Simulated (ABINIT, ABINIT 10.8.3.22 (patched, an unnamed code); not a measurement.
# K2LiAlH6 (Fm-3m): G0W0 on several meshes in ABINIT

How does the mesh move the gap of K2LiAlH6 (Fm-3m)?

Program: ABINIT 10.8.3.22 (patched build). Level of theory: LDA and many-body steps on it, plane waves. Results are calculated unless marked as measured.

### 1. The structure

Symmetry: Fm-3m, No. 225, cubic system. The conventional cell has a = 7.761 Å, b = 7.761 Å, c = 7.761 Å, α = 90.00°, β = 90.00°, γ = 90.00°. Nearest to K lie 12 H at 2.75 Å. Nearest to Li lie 6 H at 2.11 Å. Al has 6 H at 1.77 Å nearest. H has 1 Al at 1.77 Å and 1 Li at 2.11 Å and 4 H at 2.50 Å and 4 K at 2.75 Å nearest. Farther neighbours are not listed.

As a file:

```cif
data_structure
_symmetry_space_group_name_H-M 'Fm-3m'
_symmetry_Int_Tables_number 225
_cell_length_a 7.7607
_cell_length_b 7.7607
_cell_length_c 7.7607
_cell_angle_alpha 90.000
_cell_angle_beta 90.000
_cell_angle_gamma 90.000
_cell_volume 467.41
loop_
_atom_site_label
_atom_site_type_symbol
_atom_site_symmetry_multiplicity
_atom_site_Wyckoff_symbol
_atom_site_fract_x
_atom_site_fract_y
_atom_site_fract_z
_atom_site_occupancy
K1 K 8 c 0.25000 0.25000 0.75000 1
Li1 Li 4 b 0.50000 0.00000 0.00000 1
Al1 Al 4 a 0.00000 0.00000 0.00000 1
H1 H 24 e 0.22789 0.00000 0.00000 1
```

The cell and positions are those that the Materials Project relaxed with its own functionals (PBE, PBE+U or r2SCAN), kept fixed.

### 2. Empty states on the mesh, 2×2×2 mesh, 224 bands

This step: ABINIT 10.8.3.22 (patched build); DFT, LDA, plane waves, norm-conserving pseudopotentials.

The sums over transitions need many empty states on a uniform mesh; this step solves for them.

run.abi

```
acell 3*1.0 Angstrom
rprim 
  -0.000000000000 3.880349530400 3.880349530400
  3.880349530400 0.000000000000 3.880349530400
  3.880349530400 3.880349530400 0.000000000000
ntypat 4
znucl 19 3 13 1
natom 10
typat 1 1 2 3 4 4 4 4 4 4
xred 
  0.750000000000 0.750000000000 0.750000000000
  0.250000000000 0.250000000000 0.250000000000
  0.500000000000 0.500000000000 0.500000000000
  0.000000000000 -0.000000000000 -0.000000000000
  0.772107360000 0.227892640000 0.227892640000
  0.772107360000 0.227892640000 0.772107360000
  0.227892640000 0.772107360000 0.772107360000
  0.227892640000 0.772107360000 0.227892640000
  0.227892640000 0.227892640000 0.772107360000
  0.772107360000 0.772107360000 0.227892640000
pp_dirpath "pseudos"
pseudos "K.upf, Li.upf, Al.upf, H.upf"
ecut 33
ngkpt 2 2 2
nshiftk 1
shiftk 0 0 0
kptopt 1
chksymbreak 0
iscf -2
irdden 1
istwfk *1
nband 224
nbdbuf 20
tolwfr 1e-09
nstep 60
prtvol 0
indata_prefix "in"
outdata_prefix "out"
tmpdata_prefix "tmp"
```

The run is started by

```bash
$ abinit run.abi > log
```

Numbers of over 12 decimals in the logs are rounded to 6 here.

Log:

```text
.Version 10.8.3.22 of ABINIT. v10.8.2 released Aug 2026.

 Symmetries : space group Fm -3 m (#225); Bravais cF (face-center cubic)
[... echo of the input left out ...]
== DATASET  1 ==================================================================
-   mpi_nproc: 1, omp_nthreads: -1 (-1 if OMP is not activated)

--- !DatasetInfo
iteration_state: {dtset: 1, }
dimensions: {natom: 10, nkpt: 3, mband: 224, nsppol: 1, nspinor: 1, nspden: 1, mpw: 7144, }
cutoff_energies: {ecut:  33.0, pawecutdg:  -1.0, }
[...]
2.89365    2.89365    2.90233    2.90233    2.90233    2.91843    2.91843    2.91844
   2.93176    2.93178    2.93750    2.93751    2.93751    2.95621    2.98406    2.99078
 prteigrs : prtvol=0 or 1, do not print more k-points.

== END DATASET(S) ==============================================================
================================================================================

 -outvars: echo values of variables after computation  --------
            nband         224
             nkpt           3
          spgroup         225
 [... the other variables as echoed above ...]

 Calculation completed.
```

It took 2.9 min on 1 MPI rank of Arm Neoverse V2, shared host; peak memory 0.16 GiB.

Numbers from this step:

```
gap                                                           : 2.154 eV
k of the valence top                                          : 0.5, 0.5, 0
k of the conduction bottom                                    : 0, 0, 0
least direct gap                                              : 2.726 eV
k points computed                                             : 3
lowest point of the top converged band, above the valence top : 70.7784 eV
```

On this mesh the gap is 2.154 eV.

The density comes from a self-consistent run that is not shown.

### 3. Screening, 2×2×2 mesh, 92 bands, screening to 114.3 eV

The RPA dielectric matrix is built and inverted for each q.

This step: RPA screening on LDA, plane waves, norm-conserving pseudopotentials.

Edit run.abi of step 2 so:

```diff
@@ -28,10 +28,11 @@
 chksymbreak 0
-iscf -2
-irdden 1
 istwfk *1
-nband 224
-nbdbuf 20
-tolwfr 1e-09
-nstep 60
-prtvol 0
+occopt 1
+irdwfk 1
+optdriver 3
+nband 92
+ecuteps 4.2
+inclvkb 2
+awtr 1
+symchi 1
 indata_prefix "in"
```

The run is started by

```bash
$ abinit run.abi > log
```

Log:

```text
.Version 10.8.3.22 of ABINIT. v10.8.2 released Aug 2026.

 Symmetries : space group Fm -3 m (#225); Bravais cF (face-center cubic)
[... echo of the input left out ...]
== DATASET  1 ==================================================================
-   mpi_nproc: 1, omp_nthreads: -1 (-1 if OMP is not activated)

--- !DatasetInfo
iteration_state: {dtset: 1, }
dimensions: {natom: 10, nkpt: 3, mband: 92, nsppol: 1, nspinor: 1, nspden: 1, mpw: 7144, }
cutoff_energies: {ecut:  33.0, pawecutdg:  -1.0, }
electrons: {nelect:   3.00000000E+01, charge:   0.00000000E+00, occopt:   1.00000000E+00, tsmear:   1.00000000E-02, }

 SCREENING: Calculation of the susceptibility and dielectric matrices

 Based on a program developped by R.W. Godby, V. Olevano, G. Onida, and L. Reining.
 Incorporated in ABINIT by V. Olevano, G.-M. Rignanese, and M. Torrent.
.Using double precision arithmetic ; gwpc =  8

[... cell and pseudopotentials left out ...]
--------------------------------------------------------------------------------

 ==== K-mesh for the wavefunctions ====
 Number of points in the irreducible wedge :     3
[... list of points left out ...]
 Together with 48 symmetry operations and time-reversal symmetry
 yields     8 points in the full Brillouin Zone.

 ==== Q-mesh for the screening function ====
 Number of points in the irreducible wedge :     3
[... list of points left out ...]
 Together with 48 symmetry operations and time-reversal symmetry
 yields     8 points in the full Brillouin Zone.

 setmesh: FFT mesh size selected  =    40x   40x   40
          total number of points  =        64000

 vcoul_init : cutoff-mode = AUXILIARY_FUNCTION
 q-points for optical limit:   1
     1)      0.000010    0.000020    0.000030

- screening: taking advantage of time-reversal symmetry
- Maximum band index for partially occupied states nbvw = 15
- Remaining bands to be divided among processors   nbcw = 77
- Number of bands treated by each node ~77

 Number of electrons calculated from density =   30.0000; Expected =   30.0000
 average of density, n =  0.038044
 r_s =    1.8445
 omega_plasma =   18.8147 [eV]

 calculating chi0 at frequencies [eV] :
  1    0.000000E+00    0.000000E+00
  2    0.000000E+00    1.881467E+01

--------------------------------------------------------------------------------
  q-point number  1        q = ( 0.000000, 0.000000, 0.000000) [r.l.u.]
--------------------------------------------------------------------------------
[... chi0 elements left out ...]
 For q-point:  0.000010 0.000020 0.000030
  dielectric constant =   4.2331
  dielectric constant without local fields =   4.8243

  Average fulfillment of the sum rule on Im[epsilon] for q-point    1 :     60.18  [%]
[... wings left out ...]
  q-point number  2        q = ( 0.500000, 0.000000, 0.000000) [r.l.u.]
--------------------------------------------------------------------------------
[... chi0 elements left out ...]
  Average fulfillment of the sum rule on Im[epsilon] for q-point    2 :     66.55  [%]

 [... 1 further q-points ...]
```

Run time: 29 s. Hardware: 1 MPI rank; peak memory 0.46 GiB.

This step gave:

- ε∞ with local fields, on this mesh, along the program's q direction: 4.233
- the same without local fields: 4.824
- plasma frequency: 18.81 eV
- plane waves in the screening matrix: 331

Local fields lower ε∞ by 12 %. On a Γ-centred mesh this coarse the value itself is usually too large, while a short band sum pulls it down.

### 4. 2×2×2

The self-energy is evaluated for the states that the input lists, and the levels follow from it, in one-shot runs by the linearised quasiparticle equation.

This step: G0W0 on LDA, plane waves, norm-conserving pseudopotentials.

Edit run.abi of step 3 so:

```diff
@@ -31,8 +31,17 @@
 irdwfk 1
-optdriver 3
+optdriver 4
 nband 92
+gwcalctyp 0
+ecutsigx 33
+symsigma 1
+nkptgw 2
+kptgw 
+  0.5000000000 0.5000000000 0.0000000000
+  0.0000000000 0.0000000000 0.0000000000
+bdgw 
+  14 18
+  14 19
 ecuteps 4.2
-inclvkb 2
-awtr 1
-symchi 1
+irdscr 1
+ppmodel 1
 indata_prefix "in"
```

The run is started by

```bash
$ abinit run.abi > log
```

Log:

```text
.Version 10.8.3.22 of ABINIT. v10.8.2 released Aug 2026.

 Symmetries : space group Fm -3 m (#225); Bravais cF (face-center cubic)
[... echo of the input left out ...]
== DATASET  1 ==================================================================
-   mpi_nproc: 1, omp_nthreads: -1 (-1 if OMP is not activated)

--- !DatasetInfo
iteration_state: {dtset: 1, }
dimensions: {natom: 10, nkpt: 3, mband: 92, nsppol: 1, nspinor: 1, nspden: 1, mpw: 7144, }
cutoff_energies: {ecut:  33.0, pawecutdg:  -1.0, }
electrons: {nelect:   3.00000000E+01, charge:   0.00000000E+00, occopt:   1.00000000E+00, tsmear:   1.00000000E-02, }

 SIGMA: Calculation of the GW corrections

 Based on a program developped by R.W. Godby, V. Olevano, G. Onida, and L. Reining.
 Incorporated in ABINIT by V. Olevano, G.-M. Rignanese, and M. Torrent.
.Using double precision arithmetic ; gwpc =  8

[... cell and pseudopotentials left out ...]
--------------------------------------------------------------------------------

 ==== K-mesh for the wavefunctions ====
 Number of points in the irreducible wedge :     3
[... list of points left out ...]
 Together with 48 symmetry operations and time-reversal symmetry
 yields     8 points in the full Brillouin Zone.

 ==== Q-mesh for screening function ====
 Number of points in the irreducible wedge :     3
[... list of points left out ...]
 Together with 48 symmetry operations and time-reversal symmetry
 yields     8 points in the full Brillouin Zone.

 vcoul_init : cutoff-mode = AUXILIARY_FUNCTION
 q-points for optical limit:   1
     1)      0.000010    0.000020    0.000030
 setmesh: FFT mesh size selected  =    54x   54x   54
          total number of points  =       157464

 Number of electrons calculated from density =   30.0000; Expected =   30.0000
 average of density, n =  0.038044
 r_s =    1.8445
 omega_plasma =   18.8147 [eV]

 === KS Band Gaps ===
  >>>> For spin  1
   Minimum direct gap =   2.7262 [eV], located at k-point      :   0.0000  0.0000  0.0000
   Fundamental gap    =   2.1545 [eV], Top of valence bands at :   0.5000  0.5000  0.0000
                                       Bottom of conduction at :   0.0000  0.0000  0.0000
 SIGMA fundamental parameters:
 PLASMON POLE MODEL  1
 number of plane-waves for SigmaX                 7119
 number of plane-waves for SigmaC and W            331
 number of plane-waves for wavefunctions          7119
 number of bands                                    92
 number of independent spin polarizations            1
 number of spinorial components                      1
 number of k-points in IBZ                           3
 number of q-points in IBZ                           3
 number of symmetry operations                      48
 number of k-points in BZ                            8
 number of q-points in BZ                            8
 number of frequencies for dSigma/dE                 9
 frequency step for dSigma/dE [eV]                0.25
 number of omega for Sigma on real axis              0
 max omega for Sigma on real axis  [eV]           0.00
 zcut for avoiding poles [eV]                     0.10

 EPSILON^-1 parameters (SCR file):
 dimension of the eps^-1 matrix on file            331
 dimension of the eps^-1 matrix used               331
 number of plane-waves for wavefunctions          7119
 number of bands                                    92
 number of q-points in IBZ                           3
 number of frequencies                               2
 number of real frequencies                          1
 number of imag frequencies                          1

 matrix elements of self-energy operator (all in [eV])

 Perturbative Calculation

--- !SelfEnergy_ee
iteration_state: {dtset: 1, }
kpoint     : [   0.500,    0.500,    0.000, ]
spin       : 1
KS_gap     :    3.368
QP_gap     :    5.596
Delta_QP_KS:    2.228
data: !SigmaeeData |
     Band     E0 <VxcDFT>   SigX SigC(E0)      Z dSigC/dE  Sig(E)    E-E0       E
       14  -0.020 -10.407 -13.655   2.110   0.775  -0.290 -11.289  -0.882  -0.902
       15   2.200 -11.328 -14.264   1.949   0.800  -0.250 -12.117  -0.789   1.411
       16   5.569  -8.666  -3.769  -3.175   0.835  -0.198  -7.228   1.438   7.007
       17   6.928  -8.995  -3.828  -3.293   0.826  -0.211  -7.448   1.548   8.475
       18   6.928  -8.995  -3.828  -3.293   0.826  -0.211  -7.448   1.548   8.475

--- !SelfEnergy_ee
iteration_state: {dtset: 1, }
kpoint     : [   0.000,    0.000,    0.000, ]
spin       : 1
KS_gap     :    2.726
QP_gap     :    4.628
Delta_QP_KS:    1.902
data: !SigmaeeData |
     Band     E0 <VxcDFT>   SigX SigC(E0)      Z dSigC/dE  Sig(E)    E-E0       E
       14   1.629 -10.927 -13.778   1.927   0.805  -0.243 -11.671  -0.744   0.885
       15   1.629 -10.927 -13.778   1.927   0.805  -0.243 -11.671  -0.744   0.885
       16   4.355  -8.665  -4.226  -3.037   0.826  -0.211  -7.507   1.158   5.513
       17   7.342  -8.598  -3.679  -3.343   0.821  -0.218  -7.305   1.293   8.635
       18   7.342  -8.598  -3.679  -3.343   0.821  -0.218  -7.305   1.293   8.635
       19   7.342  -8.598  -3.679  -3.343   0.821  -0.218  -7.305   1.293   8.635

== END DATASET(S) ==============================================================
================================================================================

 -outvars: echo values of variables after computation  --------
           etotal      0.0000000000E+00
            nband          92
             nkpt           3
          spgroup         225
 [... the other variables as echoed above ...]

 Calculation completed.
```

Wall time 20 s (1 MPI rank); peak memory 0.44 GiB.

Numbers from this step:

| Quantity | Value |
| --- | --- |
| G0W0 gap on the points computed | 4.102 eV |
| starting gap on the mesh | 2.154 eV |
| k of the valence top | 0.5, 0.5, 0 |
| k of the conduction bottom | 0, 0, 0 |
| Z at the valence top | 0.8 |
| Z at the conduction bottom | 0.826 |
| least direct G0W0 gap on the computed points | 4.628 eV |

The gap on the mesh goes from 2.15 eV to 4.10 eV, a correction of +1.95 eV.

### 5. Empty states on the mesh, 4×4×4 mesh, 100 bands

This step: DFT, LDA, plane waves, norm-conserving pseudopotentials.

Edit run.abi of step 4 so:

```diff
@@ -23,3 +23,3 @@
 ecut 33
-ngkpt 2 2 2
+ngkpt 4 4 4
 nshiftk 1
@@ -28,20 +28,10 @@
 chksymbreak 0
+iscf -2
+irdden 1
 istwfk *1
-occopt 1
-irdwfk 1
-optdriver 4
-nband 92
-gwcalctyp 0
-ecutsigx 33
-symsigma 1
-nkptgw 2
-kptgw 
-  0.5000000000 0.5000000000 0.0000000000
-  0.0000000000 0.0000000000 0.0000000000
-bdgw 
-  14 18
-  14 19
-ecuteps 4.2
-irdscr 1
-ppmodel 1
+nband 100
+nbdbuf 8
+tolwfr 1e-09
+nstep 60
+prtvol 0
 indata_prefix "in"
```

The run is started by

```bash
$ abinit run.abi > log
```

Log:

```text
.Version 10.8.3.22 of ABINIT. v10.8.2 released Aug 2026.

 Symmetries : space group Fm -3 m (#225); Bravais cF (face-center cubic)
[... echo of the input left out ...]
== DATASET  1 ==================================================================
-   mpi_nproc: 1, omp_nthreads: -1 (-1 if OMP is not activated)

--- !DatasetInfo
iteration_state: {dtset: 1, }
dimensions: {natom: 10, nkpt: 8, mband: 100, nsppol: 1, nspinor: 1, nspden: 1, mpw: 7165, }
cutoff_energies: {ecut:  33.0, pawecutdg:  -1.0, }
[...]
1.29553    1.32740    1.40370    1.43364    1.43364    1.43364    1.44157    1.44157
   1.44157    1.45747    1.45747    1.50270    1.50270    1.50270    1.51033    1.52230
   1.52230    1.52230    1.57479    1.57501
 prteigrs : prtvol=0 or 1, do not print more k-points.

== END DATASET(S) ==============================================================
================================================================================

 -outvars: echo values of variables after computation  --------
            nband         100
             nkpt           8
          spgroup         225
 [... the other variables as echoed above ...]

 Calculation completed.
```

It took 2.6 min on 1 MPI rank; peak memory 0.16 GiB.

This step gave:

```
gap                                                           : 2.154 eV
k of the valence top                                          : 0.5, 0.5, 0
k of the conduction bottom                                    : 0, 0, 0
least direct gap                                              : 2.726 eV
k points computed                                             : 8
lowest point of the top converged band, above the valence top : 36.77 eV
```

On this mesh the gap is 2.154 eV.

### 6. Screening, 4×4×4 mesh, 92 bands, screening to 114.3 eV

This step: RPA screening on LDA, plane waves, norm-conserving pseudopotentials.

Edit run.abi of step 5 so:

```diff
@@ -28,10 +28,11 @@
 chksymbreak 0
-iscf -2
-irdden 1
 istwfk *1
-nband 100
-nbdbuf 8
-tolwfr 1e-09
-nstep 60
-prtvol 0
+occopt 1
+irdwfk 1
+optdriver 3
+nband 92
+ecuteps 4.2
+inclvkb 2
+awtr 1
+symchi 1
 indata_prefix "in"
```

The run is started by

```bash
$ abinit run.abi > log
```

Log:

```text
.Version 10.8.3.22 of ABINIT. v10.8.2 released Aug 2026.

 Symmetries : space group Fm -3 m (#225); Bravais cF (face-center cubic)
[... echo of the input left out ...]
== DATASET  1 ==================================================================
-   mpi_nproc: 1, omp_nthreads: -1 (-1 if OMP is not activated)

--- !DatasetInfo
iteration_state: {dtset: 1, }
dimensions: {natom: 10, nkpt: 8, mband: 92, nsppol: 1, nspinor: 1, nspden: 1, mpw: 7165, }
cutoff_energies: {ecut:  33.0, pawecutdg:  -1.0, }
electrons: {nelect:   3.00000000E+01, charge:   0.00000000E+00, occopt:   1.00000000E+00, tsmear:   1.00000000E-02, }

 SCREENING: Calculation of the susceptibility and dielectric matrices

 Based on a program developped by R.W. Godby, V. Olevano, G. Onida, and L. Reining.
 Incorporated in ABINIT by V. Olevano, G.-M. Rignanese, and M. Torrent.
.Using double precision arithmetic ; gwpc =  8

[... cell and pseudopotentials left out ...]
--------------------------------------------------------------------------------

 ==== K-mesh for the wavefunctions ====
 Number of points in the irreducible wedge :     8
[... list of points left out ...]
 Together with 48 symmetry operations and time-reversal symmetry
 yields    64 points in the full Brillouin Zone.

 ==== Q-mesh for the screening function ====
 Number of points in the irreducible wedge :     8
[... list of points left out ...]
 Together with 48 symmetry operations and time-reversal symmetry
 yields    64 points in the full Brillouin Zone.

 setmesh: FFT mesh size selected  =    40x   40x   40
          total number of points  =        64000

 vcoul_init : cutoff-mode = AUXILIARY_FUNCTION
 q-points for optical limit:   1
     1)      0.000010    0.000020    0.000030

- screening: taking advantage of time-reversal symmetry
- Maximum band index for partially occupied states nbvw = 15
- Remaining bands to be divided among processors   nbcw = 77
- Number of bands treated by each node ~77

 Number of electrons calculated from density =   30.0000; Expected =   30.0000
 average of density, n =  0.038044
 r_s =    1.8445
 omega_plasma =   18.8147 [eV]

 calculating chi0 at frequencies [eV] :
  1    0.000000E+00    0.000000E+00
  2    0.000000E+00    1.881467E+01

--------------------------------------------------------------------------------
  q-point number  1        q = ( 0.000000, 0.000000, 0.000000) [r.l.u.]
--------------------------------------------------------------------------------
[... chi0 elements left out ...]
 For q-point:  0.000010 0.000020 0.000030
  dielectric constant =   3.4867
  dielectric constant without local fields =   3.9743

  Average fulfillment of the sum rule on Im[epsilon] for q-point    1 :     60.38  [%]
[... wings left out ...]
  q-point number  2        q = ( 0.250000, 0.000000, 0.000000) [r.l.u.]
--------------------------------------------------------------------------------
[... chi0 elements left out ...]
  Average fulfillment of the sum rule on Im[epsilon] for q-point    2 :     71.40  [%]

 [... 6 further q-points ...]
```

Elapsed: 3.8 min, on 1 MPI rank; peak memory 0.97 GiB.

This step gave:

| Item | Value |
| --- | --- |
| ε∞ with local fields, on this mesh, along the program's q direction | 3.487 |
| the same without local fields | 3.974 |
| plasma frequency | 18.81 eV |
| plane waves in the screening matrix | 331 |

[end of part 1 of 2]

[Paths, hosts, dates, memory and timing lines, banners, echoed tables and standing remarks are left out of the program output.]

[Logs are printed without paths, hosts, clocks, repeated set-up lines and the standing remarks that a program may print on its own settings, such as how far it seeks lower states.]

[Runs of the session that timed out or met a known fault of the program may be left out.]

[Hosts, paths, dates, database ids (printed as entryN), source tags and the programs' standing remarks are cut or masked in the printed files.]

[G0W0 gaps are taken among the corrected bands and points alone; a level outside them can change the order at an edge.]

[Where the unnamed code stands beside ABINIT at settings called matched, ABINIT's density can come from a denser mesh and the files from another edition; pairs whose starting gaps differed by over 0.03 eV were left out, so agreement reads better than it is.]
